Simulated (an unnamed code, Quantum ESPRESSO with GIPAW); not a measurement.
## How far relaxation moves the shieldings of BaTiO3

Shieldings are sensitive to bond lengths. How much do they change when the atoms of BaTiO3 are relaxed?

Program: Quantum ESPRESSO with GIPAW 8.0dev (patched build). Level of theory: DFT, PBEsol, plane-wave PAW (pslibrary 1.0.0 recipes), relaxation. Results are calculated unless marked as measured.

## (1) Set-up

Symmetry: R3m, No. 160, trigonal system. Conventional cell: a = 5.655 Å, b = 5.655 Å, c = 6.955 Å, α = 90.00°, β = 90.00°, γ = 120.00°. Nearest to Ba lie 12 O at 2.79 to 2.89 Å. Nearest to Ti lie 6 O at 1.87 to 2.14 Å. O has 2 Ti at 1.87 to 2.14 Å and 4 Ba at 2.79 to 2.89 Å nearest. Farther neighbours and most contacts between anions are not listed.

## (2) Relaxation

The free atoms are relaxed at fixed cell.

relax.in reads:

```
&control
  calculation = 'relax'
  prefix = 'x'
  outdir = './tmp/'
  pseudo_dir = './'
  nstep = 50
  forc_conv_thr = 6.0d-04
  etot_conv_thr = 1.0d-05
/
&system
  ibrav = 0
  nat = 5
  ntyp = 3
  ecutwfc = 50
  ecutrho = 400
  nbnd = 20
/
&electrons
  conv_thr = 1.0d-08
  mixing_beta = 0.7
  electron_maxstep = 100
/
&ions
/
ATOMIC_SPECIES
  Ba 137.327 Ba.pbesol-spn-kjpaw_psl.1.0.0-gipaw.UPF
  Ti 47.867 Ti.pbesol-spn-kjpaw_psl.1.0.0-gipaw.UPF
  O 15.999 O.pbesol-n-kjpaw_psl.1.0.0-gipaw.UPF
CELL_PARAMETERS angstrom
  2.82736661 1.63238087 2.31839349
  -2.82736661 1.63238087 2.31839349
  0.00000000 -3.26476174 2.31839349
ATOMIC_POSITIONS crystal
  Ba 0.00000000 0.00000000 0.00000000
  Ti 0.48450000 0.48450000 0.48450000
  O 0.50860000 0.01750000 0.50860000
  O 0.01750000 0.50860000 0.50860000
  O 0.50860000 0.50860000 0.01750000
K_POINTS automatic
  6 6 6 0 0 0
```

Run with:

```
> mpirun -np 4 pw.x -nk 4 -in relax.in > relax.out
```

What it wrote:

```text
In Ba.pbesol-spn-kjpaw_psl.1.0.0-gipaw.UPF the largest augmentation function (projectors 4 and 5, L = 2) is 20.3 times
     as large as its charge; the limit is 4.5
     Functions over the limit replaced by smooth ones with the moment of the charge, as mend_augmentation asks: 4
     This moves results (see INPUT_PW). Waves and levels in the save fit builds from 8.0dev_s219 on
     using ibrav=0 with symmetry is DISCOURAGED, use correct ibrav instead

     bravais-lattice index     =            0
     lattice parameter (alat)  =       7.5668  a.u.
     unit-cell volume          =     433.2501 (a.u.)^3
     number of atoms/cell      =            5
     number of atomic types    =            3
     number of electrons       =        40.00
     number of Kohn-Sham states=           20
     kinetic-energy cutoff     =      50.0000  Ry
     charge density cutoff     =     400.0000  Ry
     scf convergence threshold =      1.0E-08
     mixing beta               =       0.7000
     number of iterations used =            8  plain     mixing
     energy convergence thresh.=      1.0E-05
     force convergence thresh. =      6.0E-04
     Exchange-correlation= SLA-PW-PSX-PSC
                           (   1   4  10   8   0   0   0)
     nstep                     =           50

     celldm(1)=   7.566841  celldm(2)=   0.000000  celldm(3)=   0.000000
     celldm(4)=   0.000000  celldm(5)=   0.000000  celldm(6)=   0.000000

     crystal axes: (cart. coord. in units of alat)
               a(1) = (   0.706100   0.407667   0.578990 )
               a(2) = (  -0.706100   0.407667   0.578990 )
               a(3) = (   0.000000  -0.815334   0.578990 )

     reciprocal axes: (cart. coord. in units 2 pi/alat)
               b(1) = (  0.708115  0.408830  0.575715 )
               b(2) = ( -0.708115  0.408830  0.575715 )
               b(3) = (  0.000000 -0.817660  0.575715 )

     PseudoPot. # 1 for Ba read from file:
     ./Ba.pbesol-spn-kjpaw_psl.1.0.0-gipaw.UPF

     PseudoPot. # 2 for Ti read from file:
     ./Ti.pbesol-spn-kjpaw_psl.1.0.0-gipaw.UPF

     PseudoPot. # 3 for O  read from file:
     ./O.pbesol-n-kjpaw_psl.1.0.0-gipaw.UPF

     atomic species   valence    mass     pseudopotential
     Ba               10.00   137.32700     Ba( 1.00)
     Ti               12.00    47.86700     Ti( 1.00)
     O                 6.00    15.99900     O ( 1.00)

      6 Sym. Ops. (no inversion) found

   Cartesian axes

     site n.     atom                  positions (alat units)
         1        Ba     tau(   1) = (   0.0000000   0.0000000   0.0000000  )
         2        Ti     tau(   2) = (   0.0000000  -0.0000000   0.8415626  )
         3        O      tau(   3) = (   0.3467658  -0.2002053   0.5990814  )
         4        O      tau(   4) = (  -0.3467658  -0.2002053   0.5990814  )
         5        O      tau(   5) = (   0.0000000   0.4004107   0.5990814  )

     number of k points=    32
                       cart. coord. in units 2pi/alat
        k(    1) = (   0.0000000   0.0000000   0.0000000), wk =   0.0092593
        k(    2) = (  -0.0000000  -0.1362767   0.0959525), wk =   0.0555556
        k(    3) = (  -0.0000000  -0.2725535   0.1919049), wk =   0.0555556
        k(    4) = (   0.0000000   0.4088302  -0.2878574), wk =   0.0277778
        k(    5) = (  -0.1180191  -0.0681384   0.1919049), wk =   0.0555556
        k(    6) = (  -0.1180191  -0.2044151   0.2878574), wk =   0.1111111
        k(    7) = (  -0.1180191   0.4769686  -0.1919049), wk =   0.1111111
        k(    8) = (  -0.1180191   0.3406919  -0.0959525), wk =   0.1111111
        k(    9) = (  -0.1180191   0.2044151   0.0000000), wk =   0.0555556
        k(   10) = (  -0.2360382  -0.1362767   0.3838098), wk =   0.0555556
[...]
k(   28) = (  -0.0000000   0.6813837   0.0959525), wk =   0.0555556
        k(   29) = (  -0.0000000   0.5451070   0.1919049), wk =   0.0555556
        k(   30) = (   0.5900956   0.3406919  -0.3838098), wk =   0.0555556
        k(   31) = (   0.5900956   0.2044151  -0.2878574), wk =   0.0555556
        k(   32) = (   0.0000000   0.0000000  -0.8635721), wk =   0.0092593

     Dense  grid:    58383 G-vectors     FFT dimensions: (  50,  50,  50)

     Smooth grid:    20617 G-vectors     FFT dimensions: (  36,  36,  36)

     Check: negative core charge=   -0.000005

     Initial potential from superposition of free atoms

     starting charge      39.9830, renormalised to      40.0000
     Starting wfcs are   27 randomized atomic wfcs

     Self-consistent Calculation

     iteration #  1     ecut=    50.00 Ry     beta= 0.70
     Davidson diagonalization with overlap
     ethr =  1.00E-02,  avg # of iterations =  1.0

     total energy              =    -734.21363868 Ry
     estimated scf accuracy    <       2.23688695 Ry

     iteration #  2     ecut=    50.00 Ry     beta= 0.70
     Davidson diagonalization with overlap
     ethr =  5.59E-03,  avg # of iterations = 14.2

     total energy              =    -732.25569880 Ry
     estimated scf accuracy    <      23.73998751 Ry

     iteration #  3     ecut=    50.00 Ry     beta= 0.70
     Davidson diagonalization with overlap
     ethr =  5.59E-03,  avg # of iterations = 10.1

     total energy              =    -735.43935641 Ry
[...]
one-electron contribution =     -68.86045299 Ry
     hartree contribution      =      60.32749223 Ry
     xc contribution           =     -60.84226921 Ry
     ewald contribution        =    -206.63149509 Ry
     one-center paw contrib.   =    -459.71203576 Ry

     convergence has been achieved in   5 iterations

     Forces acting on atoms (cartesian axes, Ry/au):

[...]
Total force =     0.001327     Total SCF correction =     0.000023
     Energy error            =      2.7E-06 Ry
     Gradient error          =      6.2E-04 Ry/Bohr

     number of scf cycles    =   6
     number of bfgs steps    =   5

     energy             old  =    -735.7187580775 Ry
     energy             new  =    -735.7187608249 Ry

     CASE: energy            _new < energy            _old

     new trust radius        =       0.0028946416 bohr
     new conv_thr            =            1.0E-10 Ry

ATOMIC_POSITIONS (crystal)
[...]
XML data file
     NEW-OLD atomic charge density approx. for the potential

     Check: negative core charge=   -0.000005

     Self-consistent Calculation

[...]
Threshold (ethr) on eigenvalues was too large:
     Diagonalizing with lowered threshold

[...]
c_bands:  2 eigenvalues not converged
     c_bands:  4 eigenvalues not converged
     c_bands:  1 eigenvalues not converged
     c_bands:  4 eigenvalues not converged
     c_bands:  2 eigenvalues not converged
     c_bands:  4 eigenvalues not converged
     c_bands: 25 eigenvalues not converged on the other pools
[...]
End of self-consistent calculation
     [one-electron energies left out]

!    total energy              =    -735.71876384 Ry
     total all-electron energy =    -18421.411948 Ry
[...]
The total energy is the sum of the following terms:
     one-electron contribution =     -68.87932226 Ry
     hartree contribution      =      60.33779636 Ry
     xc contribution           =     -60.84304525 Ry
     ewald contribution        =    -206.62214557 Ry
     one-center paw contrib.   =    -459.71204712 Ry

     convergence has been achieved in   9 iterations

     Forces acting on atoms (cartesian axes, Ry/au):

[...]
Total force =     0.000859     Total SCF correction =     0.000005
     Energy error            =      3.0E-06 Ry
     Gradient error          =      6.0E-04 Ry/Bohr

     number of scf cycles    =   7
     number of bfgs steps    =   6

     energy             old  =    -735.7187608249 Ry
     energy             new  =    -735.7187638368 Ry

     CASE: energy            _new < energy            _old

     new trust radius        =       0.0022708048 bohr
     new conv_thr            =            1.0E-10 Ry

ATOMIC_POSITIONS (crystal)
[...]
XML data file
     NEW-OLD atomic charge density approx. for the potential

     Check: negative core charge=   -0.000005

     Self-consistent Calculation

[...]
Threshold (ethr) on eigenvalues was too large:
     Diagonalizing with lowered threshold

[...]
total energy              =    -735.71876539 Ry
[...]
iteration # 19     ecut=    50.00 Ry     beta= 0.70
     Davidson diagonalization with overlap
     ethr =  1.36E-12,  avg # of iterations =  1.2

     total energy              =    -735.71876539 Ry
     estimated scf accuracy    <          8.7E-10 Ry

     iteration # 20     ecut=    50.00 Ry     beta= 0.70
     Davidson diagonalization with overlap
     ethr =  1.36E-12,  avg # of iterations =  1.0

     total energy              =    -735.71876539 Ry
     estimated scf accuracy    <          6.5E-10 Ry

     iteration # 21     ecut=    50.00 Ry     beta= 0.70
     Davidson diagonalization with overlap
     ethr =  1.36E-12,  avg # of iterations =  1.1

     total energy              =    -735.71876539 Ry
     estimated scf accuracy    <          4.8E-10 Ry

     iteration # 22     ecut=    50.00 Ry     beta= 0.70
     Davidson diagonalization with overlap
     ethr =  1.20E-12,  avg # of iterations =  1.2

     total energy              =    -735.71876539 Ry
     estimated scf accuracy    <          2.9E-10 Ry

     iteration # 23     ecut=    50.00 Ry     beta= 0.70
     Davidson diagonalization with overlap
     ethr =  7.16E-13,  avg # of iterations =  5.1

     End of self-consistent calculation
     [one-electron energies left out]

!    total energy              =    -735.71876539 Ry
     total all-electron energy =    -18421.411950 Ry
     estimated scf accuracy    <          2.2E-11 Ry

     The total energy is the sum of the following terms:
     one-electron contribution =     -68.90809832 Ry
     hartree contribution      =      60.35358731 Ry
     xc contribution           =     -60.84418038 Ry
     ewald contribution        =    -206.60801455 Ry
     one-center paw contrib.   =    -459.71205945 Ry

     convergence has been achieved in  23 iterations

     Forces acting on atoms (cartesian axes, Ry/au):

     atom    1 type  1   force =    -0.00000000    0.00000000    0.00011128
     atom    2 type  2   force =     0.00000000   -0.00000000   -0.00036328
     atom    3 type  3   force =     0.00007227   -0.00004172    0.00008400
     atom    4 type  3   force =    -0.00007227   -0.00004172    0.00008400
     atom    5 type  3   force =     0.00000000    0.00008345    0.00008400

     Total force =     0.000432     Total SCF correction =     0.000003
     Energy error            =      1.6E-06 Ry
     Gradient error          =      3.6E-04 Ry/Bohr

     bfgs converged in   8 scf cycles and   7 bfgs steps
     (criteria: energy <  1.0E-05 Ry, force <  6.0E-04 Ry/Bohr)

     End of BFGS Geometry Optimization

     Final energy             =    -735.7187653946 Ry

     File ./tmp/x.bfgs deleted, as requested
Begin final coordinates

ATOMIC_POSITIONS (crystal)
Ba              -0.0026168485       -0.0026168485       -0.0026168485
Ti               0.4858705719        0.4858705719        0.4858705719
O                0.5096571245        0.0166320276        0.5096571245
O                0.0166320276        0.5096571245        0.5096571245
O                0.5096571245        0.5096571245        0.0166320276
End final coordinates

     XML data file, charge density, pseudopotentials, collected wavefunctions

   JOB DONE.
```

It took 3.4 min on 4 MPI ranks of Arm Neoverse V1, shared host; peak memory 0.67 GiB.

Relaxation path:

| step | energy less that of the first step (eV) | largest force (eV/Å) |
| --- | --- | --- |
| 1 | 0.0000 | 0.1403 |
| 2 | -0.0012 | 0.1149 |
| 3 | -0.0020 | 0.0882 |
| 4 | -0.0026 | 0.0489 |
| 5 | -0.0027 | 0.0233 |
| 6 | -0.0028 | 0.0160 |
| 7 | -0.0028 | 0.0155 |
| 8 | -0.0028 | 0.0093 |

The atoms that moved most (Å):

```csv
atom,dx,dy,dz,length
Ba1,0.000,0.000,-0.018,0.018
Ti2,0.000,0.000,0.010,0.010
O3,0.005,-0.003,0.003,0.007
O4,-0.005,-0.003,0.003,0.007
O5,0.000,0.006,0.003,0.007
```

The relaxed structure:

```
Ba Ti O
1.0
     2.82737    1.63238    2.31839
    -2.82737    1.63238    2.31839
     0.00000   -3.26476    2.31839
Ba Ti O
1 1 3
Direct
  0.99738 0.99738 0.99738
  0.48587 0.48587 0.48587
  0.50966 0.01663 0.50966
  0.01663 0.50966 0.50966
  0.50966 0.50966 0.01663
```

The relaxation ends 0.6 meV an atom lower, with a largest force of 0.0093 eV/Å.

## (3) Shieldings on the relaxed structure

The current that a uniform magnetic field induces gives the shielding at each nucleus.

pw.x and gipaw.x (a patched development version of Quantum ESPRESSO), PBEsol, 60 Ry, mesh 7×7×7.

nmr.in reads:

```
&inputgipaw
  job = 'nmr'
  prefix = 'x'
  tmp_dir = './tmp/'
  restart_mode = 'from_scratch'
  verbosity = 'low'
  q_gipaw = 0.01
  spline_ps = .true.
  conv_threshold = 1.0d-11
  use_nmr_macroscopic_shape = .false.
  pawproj(1) = .true.
  pawproj(2) = .true.
  pawproj(3) = .true.
/
```

Run with:

```
> mpirun -np 4 gipaw.x -in nmr.in > nmr.out
```

What it wrote:

```text
[banner, memory and clock lines left out]
[a note of our patched build left out]

     Parallelizing q-star over 1 images

     IMPORTANT: XC functional enforced from input :
     Exchange-correlation= PBESOL
                           (   1   4  10   8   0   0   0)
     Any further DFT definition will be discarded
     Please, verify this is what you really want

     In Ba.pbesol-spn-kjpaw_psl.1.0.0-gipaw.UPF the largest augmentation function (projectors 4 and 5, L = 2) is 20.3 times
     as large as its charge; the limit is 4.5
     Functions over the limit replaced by smooth ones with the moment of the charge, as in the saved run: 4

     Check: negative core charge=   -0.000002
[...]
projs nearly linearly dependent: l=0  n1,n2= 1, 2  s=  0.99040722
[...]
WARNING: some symmetry operations do not permute x, y and z, so the susceptibility and the shape term are
     wrong: all shieldings move alike (in wurtzite BN nosym gave 13 and 6 ppm more at 3 and 6 points an axis).
     Run pw.x with nosym, and raise the mesh until the susceptibility stays

[...]
Atom  3  O   pos: (  0.348125 -0.200990  0.599803)  para_lq sigma:        -249.61
[...]
Atom  4  O   pos: ( -0.348125 -0.200990  0.599803)  para_lq sigma:        -249.61
[...]
Atom  5  O   pos: ( -0.000000  0.401980  0.599803)  para_lq sigma:        -249.61
[...]
Total NMR chemical shifts in ppm: ---------------------------------------
     (adopting the Simpson convention for anisotropy and asymmetry)-----------

     Atom  1  Ba  pos: ( -0.000000 -0.000000 -0.004545)  Total sigma:        4781.85
[...]
Ba      1    anisotropy:     42.28    eta:    0.0000
[...]
Atom  2  Ti  pos: ( -0.000000  0.000000  0.843943)  Total sigma:        -351.35
[...]
Ti      2    anisotropy:    -71.25    eta:    0.0000
[...]
Atom  3  O   pos: (  0.348125 -0.200990  0.599803)  Total sigma:        -338.78
[...]
O       3    anisotropy:    475.13    eta:    0.0635
[...]
Atom  4  O   pos: ( -0.348125 -0.200990  0.599803)  Total sigma:        -338.78
[...]
Atom  5  O   pos: ( -0.000000  0.401980  0.599803)  Total sigma:        -338.78
[...]
```

Wall time 10 min (4 MPI ranks); peak memory 0.56 GiB.

Before and after:

```
site  atom no.  mean bond before (Å)  after (Å)  σ_iso before (ppm)  after (ppm)
  Ba         1                 2.832      2.833              4783.2       4781.9
  Ti         2                 2.007      2.007              -343.9       -351.3
   O         3                 2.557      2.557              -334.8       -338.8
```

## (4) What came out

```
σ_iso of Ba : 4782 ppm
σ_iso of Ti : -351 ppm
σ_iso of O  : -338.8 ppm
```

The largest change of shielding is -7.5 ppm, on Ti. The largest move of an atom is 0.018 Å in the cell's frame. Spin-orbit coupling is missing, which matters for Ba; it can also move field gradients at such atoms, by some per cent and up to a factor of two. The scalar-relativistic files are used with non-relativistic response operators, which weighs most on the heavy atoms' own shieldings. In PBE checks against another PAW code, field gradients made this way came out (cores as stored) 4 to 9 % larger on O (three silicas and corundum) and 6 % smaller on Al (corundum alone). This build of gipaw.x prints that it is not audited and that its numbers are no references by themselves. The session's other runs are not shown; 1 of its 16 runs failed.

[Banner, clock, file and message-heading lines were taken out of the pw.x and gipaw.x logs.]

[Logs are printed without paths, hosts, clocks, repeated set-up lines and the standing remarks that a program may print on its own settings, such as how far it seeks lower states.]

[Hosts, paths, dates, database ids (printed as entryN), source tags and the programs' standing remarks are cut or masked in the printed files.]
